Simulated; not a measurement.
# Tight-binding levels, bandwidth and U/W of the t₂g bands in compressed cubic SrVO₃

SrVO₃ is a metal with one d electron per vanadium, shared among three t₂g orbitals. Whether its electrons can be treated as nearly independent depends first on how the Coulomb energy U compares with the bandwidth W. Compression changes both. Here the cubic cell has 6% less volume than the measured structure, and we ask how much of the band structure three hopping integrals can carry.

## From the Bloch sum to the bands

Let |R,m⟩ be orthonormal Wannier-type orbitals, with m = xy, yz or zx, on the N vanadium sites R. Their Bloch sums are

|k,m⟩ = N^(−1/2) Σ_R e^{ik·R} |R,m⟩

The matrix element of the Hamiltonian depends only on the difference between two sites, so one of the two lattice sums gives a factor N, and

H_mm′(k) = Σ_R t_mm′(R) e^{ik·R}

The term R = 0 with m = m′ is the on-site level ε₀. Spin–orbit coupling is neglected.

For an xy orbital we keep three kinds of hopping. The neighbours at ±a along x give

t₁(e^{ik_xa} + e^{−ik_xa}) = 2t₁ cos k_xa

and those along y give the same with k_y. The neighbours along z give 2t_z cos k_za. The four diagonal neighbours in the xy plane give

2t₂[cos(k_x + k_y)a + cos(k_x − k_y)a] = 4t₂ cos k_xa cos k_ya

Together,

ε_xy(k) = ε₀ + 2t₁(cos k_xa + cos k_ya) + 2t_z cos k_za + 4t₂ cos k_xa cos k_ya

The yz and zx bands follow by permuting the axes.

Hopping between different orbitals drops out at Γ, X, M and R. The mirror x → −x, for example, reverses xy but not yz, so t_xy,yz(R) changes sign with R_x. At these four points e^{ik·R} is ±1 and does not change with the sign of R_x, so the terms cancel in pairs. The diagonal elements are then the levels themselves.

The sizes of the hoppings have a simple origin. Along x, the xy orbital couples through the oxygen p_y orbital. The two vanadium–oxygen couplings have opposite signs, which gives t₁ of order −t_pdπ²/Δ, where Δ is the d–p energy separation. Along z, symmetry forbids coupling through the p orbitals of the bridging oxygen, and t_z is small.

## Levels at the four points

The inputs come from a non-magnetic PBEsol calculation followed by constrained RPA. Its starting structure came from the Crystallography Open Database.

| quantity | symbol | value | unit | origin |
| --- | --- | --- | --- | --- |
| on-site level, from the Fermi level | ε_0 | 0.7469 | eV | computed [1] |
| hopping of an xy orbital to the next site along x or y (ddπ) | t_1 | −0.2933 | eV | computed [1] |
| hopping of an xy orbital to the next site along z (ddδ) | t_z | −0.0348 | eV | computed [1] |
| hopping of an xy orbital along the diagonal of its own plane | t_2 | −0.09620 | eV | computed [1] |
| constrained-RPA U of the t₂g shell | U | 3.33 | eV | computed [1] |

[1] Computed: unnamed code, constrained RPA on PBEsol, plane waves, PAW.

At Γ all cosines are +1, and the level is threefold:

E_Γ = ε₀ + 4t₁ + 2t_z + 4t₂

E_Γ = 0.7469 + 4 × (−0.2933) + 2 × (−0.0348) + 4 × (−0.09620) = −0.8807 eV

At X = (π,0,0)/a only cos k_xa changes sign. For yz this is the weak direction:

E_X(yz) = ε₀ + 4t₁ − 2t_z + 4t₂

E_X(yz) = 0.7469 + 4 × (−0.2933) − 2 × (−0.0348) + 4 × (−0.09620) = −0.7415 eV

The yz band therefore rises by only 4|t_z|, about 0.14 eV, from Γ to X. For xy and zx the t₁ terms cancel:

E_X(xy, zx) = ε₀ + 2t_z − 4t₂

E_X(xy, zx) = 0.7469 + 2 × (−0.0348) − 4 × (−0.09620) = 1.062 eV

At M = (π,π,0)/a the xy level is

E_M(xy) = ε₀ − 4t₁ + 2t_z + 4t₂

E_M(xy) = 0.7469 − 4 × (−0.2933) + 2 × (−0.0348) + 4 × (−0.09620) = 1.466 eV

The twofold yz, zx level at M is ε₀ − 2t_z − 4t₂. It lies 4|t_z| above the twofold level at X, near 1.2 eV.

At R all cosines are −1, and the level is again threefold:

E_R = ε₀ − 4t₁ − 2t_z + 4t₂

E_R = 0.7469 − 4 × (−0.2933) − 2 × (−0.0348) + 4 × (−0.09620) = 1.605 eV

## Bandwidth and U/W

Each diagonal band is linear in each cosine, so its extremes lie where every cosine is ±1. The levels above show that these are Γ and R. The product of cosines multiplying t₂ is +1 at both points, so t₂ drops out:

W = E_R − E_Γ = −8t₁ − 4t_z

W = 1.605 − (−0.8807) = 2.486 eV

U/W = 3.33 / 2.486 = 1.34

## What the truncation costs

The same calculation also gives xy-to-xy hoppings that the model omits. The four largest are tabulated here. The steps are in lattice constants, the first two in the orbital's plane and the third perpendicular to it.

hoppings of an xy orbital to its own kind that the model leaves out, as far as the run's list of twelve distinct elements holds them (steps in lattice constants: two in the plane, one along z) (computed: unnamed code, constrained RPA on PBEsol, plane waves, PAW):

| step | t (eV) |
| --- | --- |
| (2, 1, 0) | −0.0130 |
| (2, 0, 0) | 0.00930 |
| (2, 2, 0) | −0.00920 |
| (1, 0, 1) | 0.00740 |

The reference levels are the Kohn–Sham levels of the same PBEsol calculation. Since the hoppings were projected from these bands, the comparison tests the truncation, not PBEsol.

| quantity | model | reference value | unit | model less reference |
| --- | --- | --- | --- | --- |
| Γ, against the Kohn-Sham level solved directly | −0.8807 | −1.022 (a) | eV | +0.141 |
| X, single level | −0.7415 | −0.8738 (a) | eV | +0.132 |
| X, twofold level | 1.062 | 1.155 (a) | eV | −0.093 |
| M, single level | 1.466 | 1.511 (a) | eV | −0.045 |
| R | 1.605 | 1.795 (a) | eV | −0.190 |
| width R − Γ | 2.486 | 2.818 (a) | eV | −0.332 (−11.8 %) |

(a) Full calculation, as in [1].

Three hoppings thus give the right order of these levels, each to within 0.2 eV, but the model width is too small by 0.332 eV, or 11.8%. To see why, let c₁ and c₂ be the cosines in the orbital's plane and c₃ the one perpendicular to it. At the four points every cosine of a doubled angle is +1, and the listed hoppings add

δε = 4(c₁ + c₂)[t(2,1,0) + c₃ t(1,0,1)] + 4t(2,0,0) + 4t(2,2,0)

The last two terms nearly cancel. In round numbers the shifts are −0.04 eV at Γ, −0.16 eV for the single X level, zero for the twofold X level, +0.04 eV for the single M level and +0.16 eV at R.

The width thus gains about 0.2 eV, all of it from t(2,1,0), which accounts for nearly two thirds of the miss. The good result at M is partly a cancellation, because t(2,1,0) and t(1,0,1) act against each other there.

The remaining 0.1 eV or so of the width, and the whole miss of the twofold X level, come from hoppings outside the table. The full calculation shows a negative hopping along (1,1,1), about −0.007 eV, and a positive one along (2,0,1), about +0.004 eV. Both raise the twofold X level, and together they account for nearly all of its miss. In the width, the second takes back about half of what the first adds.

## Using the ratio

With the Kohn–Sham width of 2.818 eV, the same U gives a ratio of about 1.2. Either value says that interaction and kinetic energy are comparable, so a many-body treatment is needed. For that decision an error of 10–20% is harmless. The ratio alone does not predict a Mott insulator: filling, orbital degeneracy and Hund coupling also matter, and U itself belongs to the chosen orbitals and energy window.

A photoemission experiment asks for more. If band narrowing is found by dividing the calculated width by the measured one, the 12% deficit passes directly into the result. For that purpose, or for following changes of a few per cent under strain, the full Kohn–Sham bands or a longer hopping list should be used.

Run time: 1.9 min on 4 threads of Arm Neoverse V2, shared host (SCF and constrained RPA, PBEsol, SrVO3, 5 atoms, k-mesh 6×6×6, cutoff 420 eV, screening k-mesh 6×6×6).
